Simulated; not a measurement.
# Angle-resolved view of monolayer Nb2CS2

Aim: the bands that angle-resolved photoemission would see on monolayer Nb2CS2, and the vacuum level.

Main program and level: unnamed code; DFT, LDA, plane-wave PAW, default files, scalar-relativistic.

Most raw output is cut from this account.

## Step 1: The starting structure

It takes space group R-3m (No. 166, trigonal). The conventional cell has a = 3.274 Å, b = 3.274 Å, c = 25.465 Å, α = 90.00°, β = 90.00°, γ = 120.00°. Nb has 3 C at 2.16 Å and 3 S at 2.47 Å nearest. Nearest to S lie 3 Nb at 2.47 Å. Nearest to C lie 6 Nb at 2.16 Å. Farther neighbours and most contacts between anions are not listed.

As a file:

```cif
data_structure
_symmetry_space_group_name_H-M 'R-3m:H'
_symmetry_Int_Tables_number 166
_cell_length_a 3.2740
_cell_length_b 3.2740
_cell_length_c 25.4650
_cell_angle_alpha 90.000
_cell_angle_beta 90.000
_cell_angle_gamma 120.000
_cell_volume 236.39
loop_
_atom_site_label
_atom_site_type_symbol
_atom_site_symmetry_multiplicity
_atom_site_Wyckoff_symbol
_atom_site_fract_x
_atom_site_fract_y
_atom_site_fract_z
_atom_site_occupancy
Nb1 Nb 6 c 0.66667 0.33333 0.95933 1
S1 S 6 c 0.00000 0.00000 0.77000 1
C1 C 3 a 0.00000 0.00000 0.00000 1
```

## Step 2: The crystal that the slab is cut from

The crystal itself, as given and without relaxation, is the reference for what the surface changes.

input.yaml reads:

```yaml
crystal:
  lattice:
    - [1.637, 0.9451223907, 8.4883333333]
    - [-1.637, 0.9451223907, 8.4883333333]
    - [0.0, -1.8902447813, 8.4883333333]
  atoms:
    - { symbol: Nb, position: [0.626, 0.626, 0.626] }
    - { symbol: Nb, position: [0.374, 0.374, 0.374] }
    - { symbol: S, position: [0.77, 0.77, 0.77] }
    - { symbol: S, position: [0.23, 0.23, 0.23] }
    - { symbol: C, position: [0.0, 0.0, 0.0] }
kpoints:
  mp_grid: { grid: [10, 10, 10] }
scf:
  occupations: { method: fermi_dirac, width: 0.02 }
  n_extra_bands: 12
hamiltonian:
  xc: lda
  pseudopotentials: { kind: paw }
output:
  forces: true
  stress: true
  efg: { contact_densities: true }
  dos:
    projected: true
    de: 0.05
    e_range: [-30, 12]
    nscf_kmesh: { grid: [14, 14, 14] }
```

The run is started by

```bash
> dft run input.yaml --threads 2 --pin off --max-ram 4096MiB --backend cpu --events-out ev --progress --plain --runs-dir out
```

Elapsed: 22 s, on 2 threads of Arm Neoverse V1, shared host; peak memory 0.58 GiB.

Numbers from this step:

```
free energy                                    : -10871.6281 eV
energy at zero smearing                        : -10871.6264 eV
smearing term TS                               : 0.003462 eV
Fermi energy                                   : 11.89 eV
symmetry operations                            : 12
pressure                                       : 8.633 GPa
zero of energy                                 : Fermi level
share of occupied states in no projected shell : 0.0078 of the occupied states in the window
DOS at the Fermi level                         : 1.200 states/eV/cell
```

The DOS has structure finer than the step of the table below, so its rows give means over 1 eV, whole bins alone (the curve runs from -15.3 to 7.72 eV). Peaks (eV: height): total -11.0: 6.67, -2.4: 6.02, 2.8: 8.39, 3.0: 8.87; S 3p -4.7: 1.96, -4.4: 2.05, -3.8: 1.90, -2.4: 3.40; Nb 4d 2.0: 3.33, 2.8: 6.34, 3.0: 6.75, 3.3: 2.91; C 2p -5.6: 1.05, -4.8: 1.29, -4.4: 1.36, -3.8: 1.04; S 3s -12.4: 3.59, -12.1: 4.08, -11.0: 0.667.

* holds the states left over by the projection beside any projected weight of its own. DOS against E, zero at the Fermi level; means over each step; 7 of 8 lines; values in states/eV/cell:

| E (eV) | total | S 3p | Nb 4d | C 2p | S 3s | C 2s | Nb 5s |
| --- | --- | --- | --- | --- | --- | --- | --- |
| -14 | 0.110 | 9.6e-4 | 4.2e-4 | 1.2e-4 | 0.0554 | 0.00452 | 0.0483 |
| -13 | 1.43 | 0.0304 | 0.0896 | 0.0112 | 0.961 | 0.0195 | 0.294 |
| -12 | 2.46 | 0.0378 | 0.425 | 0.00673 | 1.84 | 0.0330 | 0.0997 |
| -11 | 2.00 | 0.0112 | 0.493 | 0.00129 | 0.230 | 1.01 | 0.158 |
| -10 | 7.5e-4 | 0 | 1.1e-4 | 0 | 1.9e-4 | 3.9e-4 | 1.4e-5 |
| -9 | 0 | 0 | 0 | 0 | 0 | 0 | 0 |
| -8 | 0 | 0 | 0 | 0 | 0 | 0 | 0 |
| -7 | 0.139 | 0.0279 | 0.0578 | 0.0330 | 0.00373 | 1.7e-4 | 0.0146 |
| -6 | 1.99 | 0.346 | 0.769 | 0.585 | 0.0829 | 0.00269 | 0.171 |
| -5 | 3.66 | 1.05 | 1.43 | 0.937 | 0.0493 | 0.00596 | 0.114 |
| -4 | 3.83 | 1.37 | 1.45 | 0.766 | 0.0555 | 0.0198 | 0.0445 |
| -3 | 3.44 | 1.80 | 1.12 | 0.341 | 0.0652 | 0.0234 | 0.0258 |
| -2 | 4.30 | 2.49 | 1.34 | 0.214 | 0.0949 | 0.0402 | 0.0300 |
| -1 | 2.09 | 1.14 | 0.664 | 0.181 | 0.0284 | 0.00961 | 0.0170 |
| 0 | 1.47 | 0.607 | 0.699 | 0.114 | 0.00662 | 0.00287 | 0.00667 |
| 1 | 1.56 | 0.330 | 1.11 | 0.0728 | 0.00550 | 0.00292 | 0.00686 |
| 2 | 1.88 | 0.229 | 1.42 | 0.148 | 0.0160 | 0.00319 | 0.0216 |
| 3 | 5.30 | 0.907 | 3.80 | 0.282 | 0.0598 | 0.0161 | 0.0585 |
| 4 | 2.17 | 0.369 | 1.41 | 0.210 | 0.0356 | 0.00352 | 0.0225 |
| 5 | 1.98 | 0.162 | 0.932 | 0.333 | 0.0462 | 0.109 | 0.0681 |
| 6 | 2.97 | 0.308 | 1.14 | 0.449 | 0.0900 | 0.255 | 0.0895 |
| 7 | 1.81 | 0.157 | 0.547 | 0.400 | 0.0354 | 0.0579 | 0.103 |

Recipe: projected DOS times atomic cross section and asymmetry factor (linear light, 10° from the polarisation), occupied states only, Fermi edge at 300 K, a Lorentzian width of 0.05 eV growing by 0 eV per eV of binding energy, and a resolution of 0.35 eV. Curves are cut 10 eV under the photon energy, above any shell that the free atom's threshold puts out of reach, or at the lower edge of the window: 15.3 eV at 150 eV, 15.3 eV at 400 eV, 15.3 eV at 1486.7 eV and 15.3 eV at 9251.7 eV. Matrix elements of the solid and inelastic losses aren't modelled, nor non-dipole terms, which matter above 3 keV.

Share of each shell in the spectrum's area (%), by photon energy:

| shell | 150 eV | 400 eV | 1486.7 eV | 9251.7 eV |
| --- | --- | --- | --- | --- |
| Nb 5s | 0.8 | 0.8 | 2.2 | 10.6 |
| Nb 4d | 15.1 | 43.5 | 41.0 | 9.3 |
| S 3s | 21.4 | 20.1 | 36.0 | 72.3 |
| S 3p | 48.4 | 29.6 | 16.3 | 4.0 |
| C 2s | 9.1 | 4.9 | 3.9 | 3.0 |
| C 2p | 5.2 | 0.9 | 0.1 | 0.0 |

The DOS rests on a finite mesh, so a small value at the Fermi level is uncertain. At the Fermi level the DOS is 1.20 states/eV a cell, and on the broadened curves Nb 4d holds 50 % of the total there.

## Step 3: Relaxation

System of this step: Nb2CS2. The cell holds 5 atoms: 2 S, 2 Nb and 1 C. Its edges and angles: a = 3.274 Å, b = 3.274 Å, c = 20.263 Å, α = 90.0°, β = 90.0°, γ = 120.0°. It derives from Nb2CS2. How the cell was made: sheets cut from a layered crystal; 1 sheet. Regions: L1, 1 atom (1 S); L2, 1 atom (1 Nb); L3, 1 atom (1 C); in, 1 atom (1 Nb); rest, 1 atom (1 S). Vacuum lies along c.

Levels and vacuum steps follow bond lengths, so the atoms are relaxed first. A dispersion term is on. Its parameters are those fitted for PBE, a rough choice beside LDA, which binds strongly by itself.

input.yaml reads:

```yaml
crystal:
  lattice:
    - [3.274, 0.0, 0.0]
    - [-1.637, 2.835367172, 0.0]
    - [0.0, 0.0, 20.2627666666]
  atoms:
    - { symbol: S, position: [0.333333333, 0.666666667, 0.629862984] }
    - { symbol: Nb, position: [0.0, 0.0, 0.551107368] }
    - { symbol: C, position: [0.666666667, 0.333333333, 0.5] }
    - { symbol: Nb, position: [0.333333333, 0.666666667, 0.448892632] }
    - { symbol: S, position: [0.0, 0.0, 0.370137016] }
kpoints:
  mp_grid: { grid: [6, 6, 1] }
scf:
  occupations: { method: fermi_dirac, width: 0.02 }
  n_extra_bands: 8
hamiltonian:
  xc: lda
  pseudopotentials: { kind: paw }
  dispersion: d3bj
output:
  forces: true
  write_potential: true
  volumetric_format: []
relax:
  f_tol: 0.03
  max_steps: 45
```

Run time: 5.8 s. Hardware: 2 threads; peak memory 0.41 GiB.

Step by step:

| step | energy less that of the first step (eV) | largest force component (eV/Å) |
| --- | --- | --- |
| 1 | 0.0000 | 2.9863 |
| 2 | -0.2754 | 1.4353 |
| 3 | -0.3898 | 0.0967 |
| 4 | -0.3901 | 0.0304 |
| 5 | -0.3901 | 0.0008 |

Forces are held to the 12 operations that the run works with; a distortion that breaks them can't arise in this run.

The atoms that moved most (Å):

| atom | dx | dy | dz | length |
| --- | --- | --- | --- | --- |
| S5 | 0.000 | 0.000 | -0.125 | 0.125 |
| S1 | 0.000 | 0.000 | 0.125 | 0.125 |
| Nb4 | 0.000 | 0.000 | -0.116 | 0.116 |
| Nb2 | 0.000 | 0.000 | 0.116 | 0.116 |

Final coordinates:

```xyz
5
Lattice="3.2740 0.0000 0.0000 -1.6370 2.8354 0.0000 0.0000 0.0000 20.2628" Properties=species:S:1:pos:R:3
S     0.0000    1.8902   12.8882
Nb    0.0000    0.0000   11.2828
C     1.6370    0.9451   10.1314
Nb    0.0000    1.8902    8.9800
S     0.0000    0.0000    7.3745
```

This step gave:

* free energy: -10873.8808 eV
* energy at zero smearing: -10873.8785 eV
* smearing term TS: 0.004663 eV
* Fermi energy: 1.441 eV
* work function, upper face: 6.134 eV
* work function, lower face: 6.134 eV

The relaxation ends 78 meV an atom lower, with a largest force component of 8.5e-4 eV/Å.

## Step 4: Bands by layer

The main run: bands along the zone's path, the projected DOS and the planar potential.

input.yaml reads:

```yaml
crystal:
  lattice:
    - [3.274, 0.0, 0.0]
    - [-1.637, 2.835367172, 0.0]
    - [0.0, 0.0, 20.2627666666]
  atoms:
    - { symbol: S, position: [0.3333333333, 0.6666666667, 0.6360542564] }
    - { symbol: Nb, position: [0.0, 0.0, 0.556823575] }
    - { symbol: C, position: [0.6666666667, 0.3333333333, 0.5] }
    - { symbol: Nb, position: [0.3333333333, 0.6666666667, 0.443176425] }
    - { symbol: S, position: [0.0, 0.0, 0.3639457436] }
kpoints:
  mp_grid: { grid: [12, 12, 1] }
scf:
  occupations: { method: fermi_dirac, width: 0.02 }
  n_extra_bands: 8
hamiltonian:
  xc: lda
  pseudopotentials: { kind: paw }
output:
  forces: true
  write_potential: true
  volumetric_format: []
  efg: { contact_densities: true }
  dos:
    projected: true
    de: 0.05
    e_range: [-30, 12]
    method: { smearing: { sigma: 0.12, scheme: gaussian } }
  eigenstates:
    kpoints:
      - [0.33333333, 0.33333333, 0.0]
      - [0.31666667, 0.31666667, 0.0]
      - [0.3, 0.3, 0.0]
      - [0.28333333, 0.28333333, 0.0]
      - [0.26666667, 0.26666667, 0.0]
      - [0.25, 0.25, 0.0]
      # [... 40 more points ...]
      - [0.36666667, 0.26666667, 0.0]
      - [0.35, 0.3, 0.0]
    e_range: [-8.0, 6.0]
    unfold:
      supercell_matrix: [[1, 0, 0], [0, 1, 0], [0, 0, 1]]
      layers:
        axis: 3
        edges: [0.172731, 0.447845, 0.474446, 0.525554, 0.552155, 0.827269]
```

Run time: 10 s. Hardware: 2 threads; peak memory 0.52 GiB; 20 s of CPU time.

This step gave:

```yaml
free_energy: -10871.9848 eV
energy_at_zero_smearing: -10871.9820 eV
smearing_term_ts: 0.005732 eV
fermi_energy: 1.729 eV
share_of_occupied_states_in_no_projected_shell: 0.0081 of the occupied states in the window
dos_at_the_fermi_level: 2.299 states/eV/cell
work_function_upper_face: 5.837 eV
work_function_lower_face: 5.837 eV
```

A(k,E), total over k along the path and E. Zero: Fermi level.

Ten even steps from '_' (0.05 eV⁻¹) to '@' (4.73 eV⁻¹), each cell a mean:
```
::--====::::::..__________________..::..______________----::
______..::____..::______________..::____..::::::::::::..____
..::::::--==..__..::..........::::..::--::::::::::--==--::..
**++======++**++++++**++++++**====++++++++==++**++==--==++**
..::==++++++++**++==----------==++--::::--==------==----::..
__::::......::----==++++++++++==------====++++++++++++--..__
--::__________..::::............::------::..________..--++==
++++--..__________::--::..::====----::__________________::++
__..::======--::------**##**--..______________________..::__
________..::----------::------::..________________..::..____
______________..::--==++==++++======::::::::::::::::________
__________..--====++**==++==++++++++****++==----::..________
____..--==++====++==--======--==++========++******++==..____
++++++====++++========..__..--==--::--::..........--++****++
@@%%%%**==::..----::::::::::::::::::....--::::::::::::++%%@@
..::--======++--..______________::--==--==++**####%%%%++::..
==++++++****==----::::------::::----**%%##++====------==++==
##++==--====++==--------::::--------::..::::------::::--==##
..::::::::....::--..__________..::--::::..__________..::::..
__________________..::::::::::::________..::......::::..____
____________________________________________......__________
____________________________________________________________
```
Columns: k along the path (Å⁻¹) from 0 to 3.03; rows upwards: E (eV) from -7.7 to 4.72.

A(k,E), top over k along the path and E. Zero: Fermi level.

Ten even steps from '_' (0.01 eV⁻¹) to '@' (1.70 eV⁻¹), each cell a mean:
```
::::----::::::..__________________..::________________::--::
______..::____....______________....____..::::::::::::..____
..::::::::--..__..::..........::::..::::::......::::--::::..
++==----====++++====++++++++++==--++++++==========------==++
..::--========++++--::::::::::--==--::::::--::::::----::::..
__..........::::::--==========--::::----==============::____
::..__________..::::............::::----::..________..::----
====--..__________::--::..::====--::..__________________..--
____::--==--::::::----**%%**--..______________________....__
________....::----::::::::::--::..________________..::..____
______________..::--====--==++======::::::::----::::________
__________::==++++****++++++++++++**####**======--..________
____..--++++==++**++--++++++--==++++====++****####**==::____
++****++++**++========......====------::..........--++##**++
@@@@%%##==::..------::------::::--::....--::::....::::++%%@@
..::::--::--==--..______________..--==----==++******##++::..
++++====++**--::..................::==****==--::::::::--++++
++==----------::..................::......----------------++
__........____..::..__________..::::......__________........
__________________..............________..............______
______________________________________________....__________
____________________________________________________________
```
Columns: k along the path (Å⁻¹) from 0 to 3.03; rows upwards: E (eV) from -7.7 to 4.72.

A(k,E), middle over k along the path and E. Zero: Fermi level.

Ten even steps from '0' (0.01 eV⁻¹) to '9' (1.10 eV⁻¹), each cell a mean:
```
113322210000000001200000000121
000120011000000011000111111100
001112101200000210111111111100
221222432232123212222233321122
012322233223332232112321222110
011000121222222222233333333200
310000002100000122221000000243
442100000122113321100000000014
002332211124542000000000000110
000001222222322100000000012100
000000000134443222111112210000
000000111231112222333211100000
000111112100000111111111211000
121111112210001221110000011111
543211121111111111011121111245
112445531000000012224567788421
246665445545655555797666544542
963345654454445444311111111259
234432123100000123332000001342
000000000111111100002321133100
000000000000000000000012210000
000000000000000000000000000000
```
Columns: k along the path (Å⁻¹) from 0 to 3.03; rows upwards: E (eV) from -7.7 to 4.72.

Peaks of A(k,E) at the labelled points: for each region the eleven nearest the zero at most, each over 6 % of that point's highest, and the highest may be left out; weight and spread sum the levels within three half widths or 0.3 eV, so near peaks share levels. Peaks of the spectral function, the first 40 of 76 rows:

| point | weight on | E (eV) | A (1/eV) | weight near the peak | rms spread of levels (eV) |
| --- | --- | --- | --- | --- | --- |
| K | total | -5.26 | 4.875 | 4 | 0.201 |
| K | total | -4.88 | 4.533 | 4 | 0.201 |
| K | total | -3.3 | 6.991 | 5 | 0.156 |
| K | total | 0.74 | 6.411 | 3 | 0.007 |
| K | total | 2.64 | 4.553 | 3 | 0.196 |
| K | total | 3.04 | 2.688 | 3 | 0.196 |
| K | total | 4.56 | 2.301 | 1 | 0 |
| K | top | -5.24 | 1.05 | 1.239 | 0.184 |
| K | top | -4.88 | 1.831 | 1.239 | 0.184 |
| K | top | -3.26 | 2.803 | 1.855 | 0.134 |
| K | top | 0.74 | 1.79 | 0.836 | 0.008 |
| K | top | 2.64 | 1.479 | 0.995 | 0.198 |
| K | top | 3.04 | 0.919 | 0.995 | 0.198 |
| K | top | 4.56 | 0.758 | 0.332 | 0 |
| K | middle | -5.26 | 2.041 | 1.013 | 0.096 |
| K | middle | -3.6 | 0.696 | 0.586 | 0.146 |
| K | middle | -3.36 | 0.831 | 0.586 | 0.146 |
| K | middle | 0.74 | 1.269 | 0.596 | 0.007 |
| K | middle | 2.64 | 0.478 | 0.297 | 0.189 |
| K | middle | 3.04 | 0.249 | 0.297 | 0.189 |
| K | middle | 4.56 | 0.261 | 0.112 | 0 |
| Γ | total | -6.52 | 2.173 | 1 | 0 |
| Γ | total | -4.88 | 4.317 | 2 | 0 |
| Γ | total | -3.5 | 2.279 | 1 | 0 |
| Γ | total | -2.12 | 4.895 | 3 | 0.128 |
| Γ | total | -0.96 | 4.58 | 2 | 0 |
| Γ | total | -0.04 | 6.568 | 3 | 0.007 |
| Γ | total | 1.52 | 4.492 | 2 | 0 |
| Γ | total | 2.14 | 2.548 | 1 | 0 |
| Γ | total | 2.94 | 4.395 | 2 | 0 |
| Γ | top | -6.52 | 0.583 | 0.269 | 0 |
| Γ | top | -4.88 | 0.758 | 0.344 | 0 |
| Γ | top | -3.5 | 1.001 | 0.449 | 0 |
| Γ | top | -2.12 | 1.997 | 1.216 | 0.127 |
| Γ | top | -0.96 | 1.194 | 0.503 | 0 |
| Γ | top | -0.04 | 2.458 | 1.13 | 0.007 |
| Γ | top | 1.52 | 1.421 | 0.634 | 0 |
| Γ | top | 2.14 | 0.658 | 0.242 | 0 |
| Γ | top | 2.94 | 1.631 | 0.749 | 0 |
| Γ | middle | -6.52 | 0.355 | 0.16 | 0 |

The DOS has structure finer than the step of the table below, so its rows give means over 1 eV, whole bins alone (the curve runs from -15.6 to 4.53 eV). Peaks (eV: height): total -4.6: 7.13, -2.1: 5.09, 2.1: 5.42, 2.8: 7.16; Nb 4d -4.6: 2.91, 1.6: 3.56, 2.1: 3.99, 2.8: 5.05; S 3p -5.2: 1.87, -4.6: 2.06, -2.7: 2.66, -2.1: 3.19; C 2p -5.7: 0.938, -4.5: 1.96, 2.1: 0.493; S 3s -12.3: 3.69.

* holds the states left over by the projection beside any projected weight of its own. Table of DOS by E, zero at the Fermi level; means over each step; 7 of 8 lines; values in states/eV/cell:

| E (eV) | total | Nb 4d | S 3p | C 2p | S 3s | C 2s | Nb 5s |
| --- | --- | --- | --- | --- | --- | --- | --- |
| -15 | 0 | 0 | 0 | 0 | 0 | 0 | 0 |
| -14 | 0.161 | 9.4e-4 | 0.00158 | 1.9e-4 | 0.0875 | 0.00537 | 0.0644 |
| -13 | 1.90 | 0.163 | 0.0388 | 0.00959 | 1.34 | 0.0198 | 0.308 |
| -12 | 1.94 | 0.323 | 0.0264 | 0.00320 | 1.49 | 0.0156 | 0.0575 |
| -11 | 1.99 | 0.462 | 0.00909 | 0.00322 | 0.187 | 1.07 | 0.177 |
| -10 | 0.0117 | 0.00221 | 4.1e-5 | 5.1e-6 | 0.00204 | 0.00664 | 2.9e-4 |
| -9 | 0 | 0 | 0 | 0 | 0 | 0 | 0 |
| -8 | 0 | 0 | 0 | 0 | 0 | 0 | 0 |
| -7 | 0.156 | 0.0612 | 0.0332 | 0.0377 | 0.00288 | 3.4e-4 | 0.0187 |
| -6 | 1.65 | 0.633 | 0.287 | 0.485 | 0.0623 | 0.00492 | 0.154 |
| -5 | 4.00 | 1.49 | 1.30 | 0.949 | 0.0501 | 0.00930 | 0.138 |
| -4 | 4.43 | 1.72 | 1.47 | 1.01 | 0.0701 | 0.0163 | 0.0296 |
| -3 | 3.70 | 1.17 | 2.10 | 0.227 | 0.0803 | 0.0292 | 0.0282 |
| -2 | 3.74 | 1.02 | 2.29 | 0.207 | 0.0861 | 0.0339 | 0.0292 |
| -1 | 1.79 | 0.715 | 0.832 | 0.178 | 0.00895 | 0.00522 | 0.00839 |
| 0 | 1.45 | 0.796 | 0.501 | 0.119 | 0.00366 | 0.00310 | 0.00424 |
| 1 | 1.52 | 1.10 | 0.290 | 0.0845 | 0.00463 | 0.00496 | 0.00858 |
| 2 | 4.29 | 3.20 | 0.504 | 0.367 | 0.0389 | 0.00935 | 0.0528 |
| 3 | 4.39 | 3.04 | 0.882 | 0.254 | 0.0464 | 0.00180 | 0.0472 |
| 4 | 1.28 | 0.778 | 0.199 | 0.165 | 0.0284 | 0.0140 | 0.0223 |

(Continued in part 2 of 3.)

[Logs are printed without paths, hosts, clocks, repeated set-up lines and the standing remarks that a program may print on its own settings, such as how far it seeks lower states.]

[Hosts, paths, dates, database ids (printed as entryN), source tags and the programs' standing remarks are cut or masked in the printed files.]

[Maps of the electrostatic potential energy from the program leave out the sawtooth potential of an applied field or a dipole correction, so their vacuum need not be flat; work functions include it.]
